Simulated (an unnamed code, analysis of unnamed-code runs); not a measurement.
## BN (F-43m): V_N, q = 0

Aim: the structure, spin and electronic states of V_N in BN (F-43m) with charge 0. The model is a cell of 64 host atoms with 1 N taken out.

Program: the unnamed code. Level of theory: plane-wave PAW DFT, LDA; relaxation and single points of a defect supercell. Results are calculated unless marked as measured.

## (1) The starting structure

The cell holds 63 atoms: 32 B and 31 N. Its edges and angles: a = 7.161 Å, b = 7.161 Å, c = 7.161 Å, α = 90.0°, β = 90.0°, γ = 90.0°. It derives from BN (space group F-43m). Nearest the centre at fractional (0.375, 0.375, 0.375): B11 at 1.55 Å, B18 at 1.55 Å, B33 at 1.55 Å, B56 at 1.55 Å, N13 at 2.53 Å, N14 at 2.53 Å, N5 at 2.53 Å, N6 at 2.53 Å.

Coordinates:

```xyz
63
Lattice="7.1611 0.0000 0.0000 0.0000 0.0000 -7.1611 0.0000 7.1611 0.0000" Properties=species:S:1:pos:R:3 pbc="T T T"
B     0.0000    0.0000    0.0000
B     0.0000    1.7903   -1.7903
B     1.7903    1.7903    0.0000
B     1.7903    0.0000   -1.7903
N     0.8951    2.6854   -0.8951
N     0.8951    0.8951   -2.6854
N     2.6854    0.8951   -0.8951
B     0.0000    3.5806    0.0000
B     0.0000    5.3708   -1.7903
B     1.7903    5.3708    0.0000
B     1.7903    3.5806   -1.7903
N     0.8951    6.2660   -0.8951
N     0.8951    4.4757   -2.6854
N     2.6854    4.4757   -0.8951
N     2.6854    6.2660   -2.6854
B     0.0000    0.0000   -3.5806
B     0.0000    1.7903   -5.3708
B     1.7903    1.7903   -3.5806
B     1.7903    0.0000   -5.3708
N     0.8951    2.6854   -4.4757
N     0.8951    0.8951   -6.2660
N     2.6854    0.8951   -4.4757
N     2.6854    2.6854   -6.2660
B     0.0000    3.5806   -3.5806
B     0.0000    5.3708   -5.3708
B     1.7903    5.3708   -3.5806
B     1.7903    3.5806   -5.3708
N     0.8951    6.2660   -4.4757
N     0.8951    4.4757   -6.2660
N     2.6854    4.4757   -4.4757
N     2.6854    6.2660   -6.2660
B     3.5806    0.0000    0.0000
B     3.5806    1.7903   -1.7903
B     5.3708    1.7903    0.0000
B     5.3708    0.0000   -1.7903
N     4.4757    2.6854   -0.8951
N     4.4757    0.8951   -2.6854
N     6.2660    0.8951   -0.8951
N     6.2660    2.6854   -2.6854
B     3.5806    3.5806    0.0000
B     3.5806    5.3708   -1.7903
B     5.3708    5.3708    0.0000
B     5.3708    3.5806   -1.7903
N     4.4757    6.2660   -0.8951
N     4.4757    4.4757   -2.6854
N     6.2660    4.4757   -0.8951
N     6.2660    6.2660   -2.6854
B     3.5806    0.0000   -3.5806
B     3.5806    1.7903   -5.3708
B     5.3708    1.7903   -3.5806
B     5.3708    0.0000   -5.3708
N     4.4757    2.6854   -4.4757
N     4.4757    0.8951   -6.2660
N     6.2660    0.8951   -4.4757
N     6.2660    2.6854   -6.2660
B     3.5806    3.5806   -3.5806
B     3.5806    5.3708   -5.3708
B     5.3708    5.3708   -3.5806
B     5.3708    3.5806   -5.3708
N     4.4757    6.2660   -4.4757
N     4.4757    4.4757   -6.2660
N     6.2660    4.4757   -4.4757
N     6.2660    6.2660   -6.2660
```

The host's dielectric constants go in as inputs: 4.61 for the electrons alone, 6.79 with the ions, computed on the host (DFPT, PBEsol, on the LDA cell), and a cell off the functional's own equilibrium shifts the ionic part.

The cell's shortest repeat is 7.2 Å.

Spin is on, and the cell's moment is fixed at 1 μB.

## (2) Geometry, LDA

Each atom starts 0.05 Å or so off its site in a random direction: a symmetric start keeps its symmetry, and would miss off-centre moves and Jahn–Teller distortions. Forces are taken at the zone centre alone. The electron count is odd, so at least one spin is unpaired; this run locks the moment at 1 μB.

q0_M1.relax_smeared/input.yaml reads:

```yaml
crystal:
  lattice:
    - [7.16112293, 0.0, 0.0]
    - [0.0, 0.0, -7.16112293]
    - [0.0, 7.16112293, 0.0]
  atoms:
    - { symbol: B, position: [0.0, 0.0, 0.0] }
    - { symbol: B, position: [0.0, 0.25, 0.25] }
    - { symbol: B, position: [0.25, 0.0, 0.25] }
    - { symbol: B, position: [0.25, 0.25, 0.0] }
    - { symbol: "N", position: [0.125, 0.125, 0.375] }
    - { symbol: "N", position: [0.125, 0.375, 0.125] }
    - { symbol: "N", position: [0.375, 0.125, 0.125] }
    - { symbol: B, position: [0.0, 0.0, 0.5] }
    - { symbol: B, position: [0.0, 0.25, 0.75] }
    - { symbol: B, position: [0.25, 0.0, 0.75] }
    - { symbol: B, position: [0.25, 0.25, 0.5] }
    - { symbol: "N", position: [0.125, 0.125, 0.875] }
    - { symbol: "N", position: [0.125, 0.375, 0.625] }
    - { symbol: "N", position: [0.375, 0.125, 0.625] }
    - { symbol: "N", position: [0.375, 0.375, 0.875] }
    - { symbol: B, position: [0.0, 0.5, 0.0] }
    - { symbol: B, position: [0.0, 0.75, 0.25] }
    - { symbol: B, position: [0.25, 0.5, 0.25] }
    - { symbol: B, position: [0.25, 0.75, 0.0] }
    - { symbol: "N", position: [0.125, 0.625, 0.375] }
    - { symbol: "N", position: [0.125, 0.875, 0.125] }
    - { symbol: "N", position: [0.375, 0.625, 0.125] }
    - { symbol: "N", position: [0.375, 0.875, 0.375] }
    - { symbol: B, position: [0.0, 0.5, 0.5] }
    - { symbol: B, position: [0.0, 0.75, 0.75] }
    - { symbol: B, position: [0.25, 0.5, 0.75] }
    - { symbol: B, position: [0.25, 0.75, 0.5] }
    - { symbol: "N", position: [0.125, 0.625, 0.875] }
    - { symbol: "N", position: [0.125, 0.875, 0.625] }
    - { symbol: "N", position: [0.375, 0.625, 0.625] }
    - { symbol: "N", position: [0.375, 0.875, 0.875] }
    - { symbol: B, position: [0.5, 0.0, 0.0] }
    - { symbol: B, position: [0.5, 0.25, 0.25] }
    - { symbol: B, position: [0.75, 0.0, 0.25] }
    - { symbol: B, position: [0.75, 0.25, 0.0] }
    - { symbol: "N", position: [0.625, 0.125, 0.375] }
    - { symbol: "N", position: [0.625, 0.375, 0.125] }
    - { symbol: "N", position: [0.875, 0.125, 0.125] }
    - { symbol: "N", position: [0.875, 0.375, 0.375] }
    - { symbol: B, position: [0.5, 0.0, 0.5] }
    - { symbol: B, position: [0.5, 0.25, 0.75] }
    - { symbol: B, position: [0.75, 0.0, 0.75] }
    - { symbol: B, position: [0.75, 0.25, 0.5] }
    - { symbol: "N", position: [0.625, 0.125, 0.875] }
    - { symbol: "N", position: [0.625, 0.375, 0.625] }
    - { symbol: "N", position: [0.875, 0.125, 0.625] }
    - { symbol: "N", position: [0.875, 0.375, 0.875] }
    - { symbol: B, position: [0.5, 0.5, 0.0] }
    - { symbol: B, position: [0.5, 0.75, 0.25] }
    - { symbol: B, position: [0.75, 0.5, 0.25] }
    - { symbol: B, position: [0.75, 0.75, 0.0] }
    - { symbol: "N", position: [0.625, 0.625, 0.375] }
    - { symbol: "N", position: [0.625, 0.875, 0.125] }
    - { symbol: "N", position: [0.875, 0.625, 0.125] }
    - { symbol: "N", position: [0.875, 0.875, 0.375] }
    - { symbol: B, position: [0.5, 0.5, 0.5] }
    - { symbol: B, position: [0.5, 0.75, 0.75] }
    - { symbol: B, position: [0.75, 0.5, 0.75] }
    - { symbol: B, position: [0.75, 0.75, 0.5] }
    - { symbol: "N", position: [0.625, 0.625, 0.875] }
    - { symbol: "N", position: [0.625, 0.875, 0.625] }
    - { symbol: "N", position: [0.875, 0.625, 0.625] }
    - { symbol: "N", position: [0.875, 0.875, 0.875] }
  host:
    repeats: [2, 2, 2]
    atoms:
      - { symbol: B, position: [0.0, 0.0, 0.0] }
      - { symbol: B, position: [0.0, 0.5, 0.5] }
      # ... 6 more atoms of the perfect host
basis:
  ecutwfc: 420
  xc_grid: 2
hamiltonian:
  xc: lda
kpoints:
  mp_grid: { grid: [1, 1, 1] }
magnetization:
  spin_polarized: true
  initial_magnetization: 1
  spin_locking: { lock_magnetization: hard }
scf:
  occupations: { method: fermi_dirac, width: 0.01 }
  max_iter: 100
output:
  forces: true
  charged_corrections:
    epsilon: 4.61
    static_epsilon: 6.79
    defect_position: [0.375, 0.375, 0.375]
relax:
  f_tol: 0.01
  max_steps: 80
  random_displacement: { amplitude: 0.05, seed: 3464 }
checkpoint:
  write: "../q0_M1.relax_smeared.run"
  compress: false
  write_wavefunctions: true
  write_every: 100000
```

Command:

```
dft run input.yaml --threads 4 --pin off --max-ram 8478MiB --backend cpu --events-out ev --progress --plain --runs-dir out
```

Numbers of over 12 decimals in the logs are rounded to 6 here.

Log:

```text
[... repeated set-up lines and file paths are left out, and long positions are rounded to six places ...]
Engine: dft, aarch64-unknown-linux-gnu
Pseudopotentials: kind: paw
Pseudopotential: B, paw, valence charge 3, recommended cutoff 420 eV (normal), B.paw
Pseudopotential: N, paw, valence charge 5, recommended cutoff 420 eV (normal), N.paw
Functional definition: SPW92
  exchange = slater_x
  correlation = pw_c
Crystal: 63 atoms, lattice volume = 367.234 Å³
Basis set: ecut = 420 eV, 7123 PW (Γ), exchange–correlation on 96×96×96 points (8 copies of the dense FFT grid, shifted against one another)
Bands: 189, of which v1, the nominal top of the filled ones, is band 126 counted from 1 (125 counted from 0)
Symmetry: 1 space group operations
k-points: 1
Non-local potential: B, projectors of the file, l = 0: 2, l = 1: 2, l = 2: 1
Non-local potential: N, projectors of the file, l = 0: 2, l = 1: 2, l = 2: 1
PAW form: soft (Blöchl's): semilocal exchange-correlation on the pseudo side does not see the compensation charge
PAW frozen core: B, regenerated for the run's functional, and the local potential with it (the file was generated under x = pbe(κ = 0.804, μ = 0.219515), c = pbe(β = 0.066725))
PAW frozen core: N, regenerated for the run's functional, and the local potential with it (the file was generated under x = pbe(κ = 0.804, μ = 0.219515), c = pbe(β = 0.066725))
PAW one-centre angular grid: B, 110 points (default); XC on 64 Gauss nodes
PAW one-centre angular grid: N, 110 points (default); XC on 64 Gauss nodes
Initial density: superposition of atomic densities (chi_scale 0.1, normalization cell, long waves kept (reshape's long-wave potential 0.17 eV rms))
Starting moments: Σ|m| = 1 μB on 63 of 63 sites
Initial wavefunctions: pseudopotential atomic-orbital guess
Functional: x = slater, c = lda
SCF iter   1: F=—  HF=-16484.712148 eV  |F-HF|=—  |Δ(HF+E_count)|=         —  Δρ=7.54e-2 (↑7.45e-2 ↓7.54e-2)  dr2=6.57e1  dr2_m=1.18e-1  M=1.000 μB ∫|m|=1.001 μB  β_m=0.30  ethr=3.10e-3  ⟨swp⟩=6.0  Hψ=1452  notcnv=0  defer=98
preconditioner: auto → Resta (q_TF=auto, 2.561 Å⁻¹)  ε∞=3.8  [insulator: Δε(μ)=0.032 eV  Ē_g=18.191 eV  σ=0.010 eV  W_gap=0.66  n_scr=92 (ndim 8)  ℏωp=30.7 eV  f_vac=0.000  D(μ)=28.14/eV (n_scr^D=340)  ε∞_Penn≈3.8]
spin=Collinear: Resta preconditioning applied to the charge; magnetization (m = ρ↑ − ρ↓) channel mixes plain (no charge-response kernel on spin).
SCF iter   2: F=—  HF=-16469.169840 eV  |F-HF|=—  |Δ(HF+E_count)|=    1.55e1  Δρ=4.67e-2 (↑4.66e-2 ↓4.67e-2)  dr2=2.41e1  dr2_m=9.66e-2  M=1.000 μB ∫|m|=1.006 μB  β_m=0.51  ethr=3.10e-3  ⟨swp⟩=2.0  Hψ=700  notcnv=0  defer=110
SCF iter   3: F=—  HF=-16460.422190 eV  |F-HF|=—  |Δ(HF+E_count)|=    8.75e0  Δρ=2.08e-2 (↑2.08e-2 ↓1.33e-2)  dr2=3.60e0  dr2_m=1.92e-1  M=1.000 μB ∫|m|=1.050 μB  β_m=0.58  ethr=3.10e-3  ⟨swp⟩=2.5  Hψ=617  notcnv=0  defer=110
SCF iter   4: F=—  HF=-16459.834393 eV  |F-HF|=—  |Δ(HF+E_count)|=   5.88e-1  Δρ=1.10e-2 (↑1.10e-2 ↓5.11e-3)  dr2=1.04e0  dr2_m=6.73e-2  M=1.000 μB ∫|m|=1.054 μB  β_m=0.53  ethr=1.43e-3  ⟨swp⟩=2.5  Hψ=461  notcnv=0  defer=110
SCF iter   5: F=—  HF=-16459.656092 eV  |F-HF|=—  |Δ(HF+E_count)|=   1.78e-1  Δρ=6.42e-3 (↑6.42e-3 ↓1.42e-3)  dr2=2.71e-1  dr2_m=3.09e-2  M=1.000 μB ∫|m|=1.061 μB  β_m=0.70  ethr=4.15e-4  ⟨swp⟩=3.0  Hψ=381  notcnv=0  defer=110
SCF iter   6: F=—  HF=-16459.626461 eV  |F-HF|=—  |Δ(HF+E_count)|=   2.96e-2  Δρ=1.11e-3 (↑1.11e-3 ↓5.23e-4)  dr2=6.45e-3  dr2_m=9.15e-4  M=1.000 μB ∫|m|=1.040 μB  β_m=0.82  ethr=1.08e-4  ⟨swp⟩=2.5  Hψ=381  notcnv=0  defer=110
SCF iter   7: F=—  HF=-16459.627865 eV  |F-HF|=—  |Δ(HF+E_count)|=   1.40e-3  Δρ=1.38e-3 (↑1.38e-3 ↓2.07e-4)  dr2=1.30e-2  dr2_m=1.45e-3  M=1.000 μB ∫|m|=1.041 μB  β_m=0.82  ethr=2.57e-6  ⟨swp⟩=2.5  Hψ=486  notcnv=0  defer=110
SCF iter   8: F=—  HF=-16459.627580 eV  |F-HF|=—  |Δ(HF+E_count)|=   2.86e-4  Δρ=1.15e-3 (↑1.15e-3 ↓7.99e-5)  dr2=8.55e-3  dr2_m=1.12e-3  M=1.000 μB ∫|m|=1.044 μB  β_m=0.69  ethr=2.57e-6  ⟨swp⟩=3.0  Hψ=460  notcnv=0  defer=110
SCF iter   9: F=—  HF=-16459.627239 eV  |F-HF|=—  |Δ(HF+E_count)|=   3.40e-4  Δρ=4.82e-4 (↑4.82e-4 ↓3.18e-5)  dr2=1.41e-3  dr2_m=1.93e-4  M=1.000 μB ∫|m|=1.043 μB  β_m=0.79  ethr=2.57e-6  ⟨swp⟩=2.0  Hψ=279  notcnv=0  defer=110
SCF iter  10: F=—  HF=-16459.627191 eV  |F-HF|=—  |Δ(HF+E_count)|=   4.85e-5  Δρ=7.13e-5 (↑7.13e-5 ↓1.50e-5)  dr2=3.29e-5  dr2_m=4.06e-6  M=1.000 μB ∫|m|=1.042 μB  β_m=0.78  ethr=5.64e-7  ⟨swp⟩=1.5  Hψ=408  notcnv=0  defer=110
SCF iter  11: F=—  HF=-16459.627189 eV  |F-HF|=—  |Δ(HF+E_count)|=   1.31e-6  Δρ=2.26e-5 (↑2.26e-5 ↓4.85e-6)  dr2=2.80e-6  dr2_m=4.37e-7  M=1.000 μB ∫|m|=1.042 μB  β_m=0.73  ethr=1.31e-8  ⟨swp⟩=2.5  Hψ=357  notcnv=0  defer=110
SCF iter  12: F=—  HF=-16459.627189 eV  |F-HF|=—  |Δ(HF+E_count)|=   8.46e-8  Δρ=8.79e-6 (↑8.79e-6 ↓1.42e-6)  dr2=4.24e-7  dr2_m=7.06e-8  M=1.000 μB ∫|m|=1.042 μB  β_m=0.76  ethr=9.96e-10  ⟨swp⟩=3.0  Hψ=767  notcnv=0
SCF iter  13: F=—  HF=-16459.627189 eV  |F-HF|=—  |Δ(HF+E_count)|=   2.24e-9  Δρ=4.83e-6 (↑4.83e-6 ↓4.62e-7)  dr2=1.35e-7  dr2_m=1.97e-8  M=1.000 μB ∫|m|=1.042 μB  β_m=0.79  ethr=1.69e-10  ⟨swp⟩=2.5  Hψ=632  notcnv=0
SCF iter  14: F=-16459.627189 eV  HF=-16459.627189 eV  |F-HF|=6.05e-9  |Δ(HF+E_count)|=   4.02e-9  Δρ=1.42e-6 (↑1.42e-6 ↓2.19e-7)  dr2=1.11e-8  dr2_m=1.78e-9  M=1.000 μB ∫|m|=1.042 μB  ethr=5.40e-11  ⟨swp⟩=2.0  Hψ=475  notcnv=0
SCF 1 converged in 14 iterations: F = -16459.627189 eV  dr2 = 1.11e-8
  greatest PAW one-centre occupation: 0.787 electrons in one spin orbital (limit 2), on the N atom at site 44 (counted from 0), in its partial waves of l = 0
relax step   1: F+E_penalty+E_count = -16459.62718929 eV  Δ(F+E_penalty+E_count) = +0.000e0 eV  max|allowed force component| = 3.105e0 eV/Å  Δτ_max = 0.0000 Å  (14 SCF iters, dr2 threshold 2.50e-6 eV, accepted)
[... the SCF cycles and remarks between the steps are left out from here to the last step ...]
relax step   2: F+E_penalty+E_count = -16461.97090070 eV  Δ(F+E_penalty+E_count) = -2.344e0 eV  max|allowed force component| = 1.593e0 eV/Å  Δτ_max = 0.0813 Å  (8 SCF iters, dr2 threshold 1.00e-4 eV, accepted)
relax step   3: F+E_penalty+E_count = -16462.71200174 eV  Δ(F+E_penalty+E_count) = -7.411e-1 eV  max|allowed force component| = 4.437e-1 eV/Å  Δτ_max = 0.2000 Å  (6 SCF iters, dr2 threshold 1.00e-4 eV, accepted)
relax step   4: F+E_penalty+E_count = -16462.60597686 eV  Δ(F+E_penalty+E_count) = +1.060e-1 eV  max|allowed force component| = 9.183e-1 eV/Å  Δτ_max = 0.1870 Å  (10 SCF iters, dr2 threshold 1.53e-5 eV, rejected (line search))
relax step   5: F+E_penalty+E_count = -16462.77734871 eV  Δ(F+E_penalty+E_count) = -6.535e-2 eV  max|allowed force component| = 2.165e-1 eV/Å  Δτ_max = 0.0590 Å  (9 SCF iters, accepted)
relax step   6: F+E_penalty+E_count = -16462.78696137 eV  Δ(F+E_penalty+E_count) = -9.613e-3 eV  max|allowed force component| = 8.136e-2 eV/Å  Δτ_max = 0.0263 Å  (6 SCF iters, dr2 threshold 3.64e-6 eV, accepted)
relax step   7: F+E_penalty+E_count = -16462.79055336 eV  Δ(F+E_penalty+E_count) = -3.592e-3 eV  max|allowed force component| = 7.325e-2 eV/Å  Δτ_max = 0.0207 Å  (7 SCF iters, dr2 threshold 9.35e-7 eV, accepted)
relax step   8: F+E_penalty+E_count = -16462.79235145 eV  Δ(F+E_penalty+E_count) = -1.798e-3 eV  max|allowed force component| = 5.349e-2 eV/Å  Δτ_max = 0.0095 Å  (7 SCF iters, dr2 threshold 7.58e-7 eV, accepted)
relax step   9: F+E_penalty+E_count = -16462.79342958 eV  Δ(F+E_penalty+E_count) = -1.078e-3 eV  max|allowed force component| = 3.392e-2 eV/Å  Δτ_max = 0.0098 Å  (6 SCF iters, dr2 threshold 1.53e-6 eV, accepted)
relax step  10: F+E_penalty+E_count = -16462.79365623 eV  Δ(F+E_penalty+E_count) = -2.267e-4 eV  max|allowed force component| = 2.161e-2 eV/Å  Δτ_max = 0.0073 Å  (6 SCF iters, dr2 threshold 4.62e-7 eV, accepted)
relax step  11: F+E_penalty+E_count = -16462.79373102 eV  Δ(F+E_penalty+E_count) = -7.479e-5 eV  max|allowed force component| = 1.112e-2 eV/Å  Δτ_max = 0.0033 Å  (5 SCF iters, dr2 threshold 1.88e-7 eV, accepted)
SCF iter   1: F=—  HF=-16462.793790 eV  |F-HF|=—  |Δ(HF+E_count)|=         —  Δρ=6.13e-5 (↑6.13e-5 ↓5.65e-5)  dr2=3.55e-5  dr2_m=7.20e-7  M=1.000 μB ∫|m|=1.071 μB  β_m=0.30  ethr=1.25e-7  ⟨swp⟩=4.0  Hψ=886  notcnv=0  defer=110
SCF iter   2: F=—  HF=-16462.793774 eV  |F-HF|=—  |Δ(HF+E_count)|=   1.56e-5  Δρ=4.18e-5 (↑4.18e-5 ↓3.78e-5)  dr2=1.48e-5  dr2_m=3.84e-7  M=1.000 μB ∫|m|=1.071 μB  β_m=0.57  ethr=1.41e-8  ⟨swp⟩=1.5  Hψ=437  notcnv=0  defer=110
SCF iter   3: F=—  HF=-16462.793769 eV  |F-HF|=—  |Δ(HF+E_count)|=   4.55e-6  Δρ=7.68e-6 (↑7.68e-6 ↓6.37e-6)  dr2=3.80e-7  dr2_m=2.12e-8  M=1.000 μB ∫|m|=1.071 μB  β_m=0.61  ethr=5.90e-9  ⟨swp⟩=2.0  Hψ=457  notcnv=0  defer=110
iter 4 did not close the SCF: its close was put off for a magnetic moment that had not settled (scf_convergence_deferred on its scf_iter line)
SCF iter   4: F=-16462.793769 eV  HF=-16462.793769 eV  |F-HF|=6.34e-9  |Δ(HF+E_count)|=   6.82e-8  Δρ=1.80e-6 (↑1.80e-6 ↓1.57e-6)  dr2=2.22e-8  dr2_m=2.12e-9  M=1.000 μB ∫|m|=1.071 μB  β_m=0.75  ethr=3.98e-11  ⟨swp⟩=4.0  Hψ=890  notcnv=0
SCF iter   5: F=-16462.793769 eV  HF=-16462.793769 eV  |F-HF|=3.27e-11  |Δ(HF+E_count)|=  3.82e-10  Δρ=4.09e-7 (↑4.09e-7 ↓2.96e-7)  dr2=7.62e-10  dr2_m=2.03e-10  M=1.000 μB ∫|m|=1.071 μB  ethr=8.86e-12  ⟨swp⟩=1.0  Hψ=829  notcnv=0
SCF 12 converged in 5 iterations: F = -16462.793769 eV  dr2 = 7.62e-10
relax step  12: F+E_penalty+E_count = -16462.79376935 eV  Δ(F+E_penalty+E_count) = -3.833e-5 eV  max|allowed force component| = 7.111e-3 eV/Å  Δτ_max = 0.0008 Å  (5 SCF iters, accepted)
NSCF: frozen V_eff on 1 k-points
the band table was solved once a step of the walk had ended and its energy, with any forces and stress, was formed, with the checks that follow a solve (1946 applications of the Hamiltonian). They found nothing against the state; [...]
SCF converged after 5 iterations
Magnetization: 1.0000 μB (126.0000 up, 125.0000 down)
Absolute magnetization: 1.0732 μB (∫|ρ↑−ρ↓|, with the PAW one-centre terms)
Spin contamination: 0.0011 ħ² per cell (⟨S²⟩ above its minimum at these occupations)
Per-site moments (μB) at R_I (Å): [(0.00310919, 0.635965), (0.00153453, 0.637233), (0.00394476, 0.636366), [... 60 left out ...]
Free energy (F): -16462.793769 eV
Harris-Foulkes:  -16462.793769 eV  (|F-HF|=3.27e-11)
Internal energy: -16462.793769 eV  (E = F + TS)
E sigma→0 (E₀):  -16462.793769 eV
Fermi energy:    15.450410 (↑ 15.498577, ↓ 13.320245) eV
--- Per-component energies (eV) ---
  E_band       = 811.349418
  E_kinetic    = 5843.401124
  E_local      = -5738.813982  (includes V_loc(G=0)·N_el)
  E_nonlocal   = 1833.066438
  E_hartree    = 1629.671977
  E_xc         = -2911.319749
  E_vxc        = -3632.926962  (∫ρ·V_xc dr)
  E_paw        = -6010.623489  (= ΣΔE_a)
  E_vpaw       = -752.723941  (= ΣTr[D̂ρ^β])
  E_aug_tail   = 0.003055  (compensation charges beyond the density's cutoff)
  E_ewald      = -11112.127206
  E_core_change = 3.948062  (= ΣΔE_core)
  E_smearing   = -0.000000  (= −TS)
  E_closure    = -0.000000  (closes the sum)
  Σ components = -16462.793769   (vs F -16462.793769, Δ=0.00e0)
--- Forces (eV/Å), atoms counted from 1 ---
  atom   1  B     -0.00025610     0.00016198    -0.00106313
  atom   2  B      0.00131576    -0.00072059     0.00062680
  [... 2 atoms left out ...]
  atom   5  N      0.00041382    -0.00155370    -0.00267674
  atom   6  N      0.00057144     0.00174143    -0.00053971
  atom   7  N      0.00150682    -0.00205517    -0.00058283
  [... 3 atoms left out ...]
  atom  11  B     -0.00136645     0.00711111    -0.00468755
  [... 1 atom left out ...]
  atom  13  N     -0.00279762     0.00291525     0.00135326
  [... 4 atoms left out ...]
  atom  18  B      0.00467786    -0.00112803    -0.00201408
  [... 3 atoms left out ...]
  atom  22  N     -0.00185880     0.00109433    -0.00149742
  [... 10 atoms left out ...]
  atom  33  B      0.00070438    -0.00190692     0.00018880
  [... 3 atoms left out ...]
  atom  37  N      0.00284817    -0.00204679     0.00133319
  [... 18 atoms left out ...]
  atom  56  B      0.00318871    -0.00288364     0.00019541
  [... 7 atoms left out ...]
  max |Σ_I F_I| component: 8.70e-6 eV/Å
--- Band table (eV) ---
  k-point 0 ↑: bands = ["-9.2064", "-7.3467", "-7.2648", "-7.2644", [... 181 left out ...] "23.5637", "23.5638", "23.6876", "23.6878"]
  k-point 0 ↓: bands = ["-9.1855", "-7.3072", "-7.2476", "-7.2471", [... 181 left out ...] "23.5796", "23.5797", "23.7195", "23.7197"]
--- Relaxed structure (12 steps of the walk, 11 accepted, 0 SCFs on fresh bases) ---
  F+E_penalty+E_count = -16462.79376935 eV   max|allowed force component| = 7.111e-3 eV/Å
  atoms:
    - { symbol: B, position: [0.001057, 0.000670, 0.000943] }
    - { symbol: B, position: [0.000516, 0.250285, 0.250567] }
    [... 2 atoms left out ...]
    - { symbol: N, position: [0.127308, 0.128499, 0.375588] }
    - { symbol: N, position: [0.127303, 0.375312, 0.128792] }
    - { symbol: N, position: [0.374347, 0.123299, 0.123589] }
    [... 3 atoms left out ...]
    - { symbol: B, position: [0.245342, 0.251320, 0.504925] }
    [... 1 atom left out ...]
    - { symbol: N, position: [0.125070, 0.376466, 0.625233] }
    [... 4 atoms left out ...]
    - { symbol: B, position: [0.245292, 0.504691, 0.251624] }
    [... 3 atoms left out ...]
    - { symbol: N, position: [0.374704, 0.622694, 0.128800] }
    [... 10 atoms left out ...]
    - { symbol: B, position: [0.524701, 0.225315, 0.225608] }
    [... 3 atoms left out ...]
    - { symbol: N, position: [0.626708, 0.375677, 0.123592] }
    [... 18 atoms left out ...]
    - { symbol: B, position: [0.498674, 0.504717, 0.505010] }
    [... 7 atoms left out ...]
```

Elapsed: 33 s, on 4 threads of Arm Neoverse V2, shared host; peak memory 0.68 GiB.

(Continued in part 2 of 2.)

[Logs are printed without paths, hosts, clocks, repeated set-up lines and the standing remarks that a program may print on its own settings, such as how far it seeks lower states.]

[Hosts, paths, dates, database ids (printed as entryN), source tags and the programs' standing remarks are cut or masked in the printed files.]

[A defect's name tells the site on which it was built; relaxed atoms can leave that site.]

[For some hosts the program warned that the k-mesh of the response run may be too coarse for force constants and the static dielectric constant; such warnings are not shown here.]
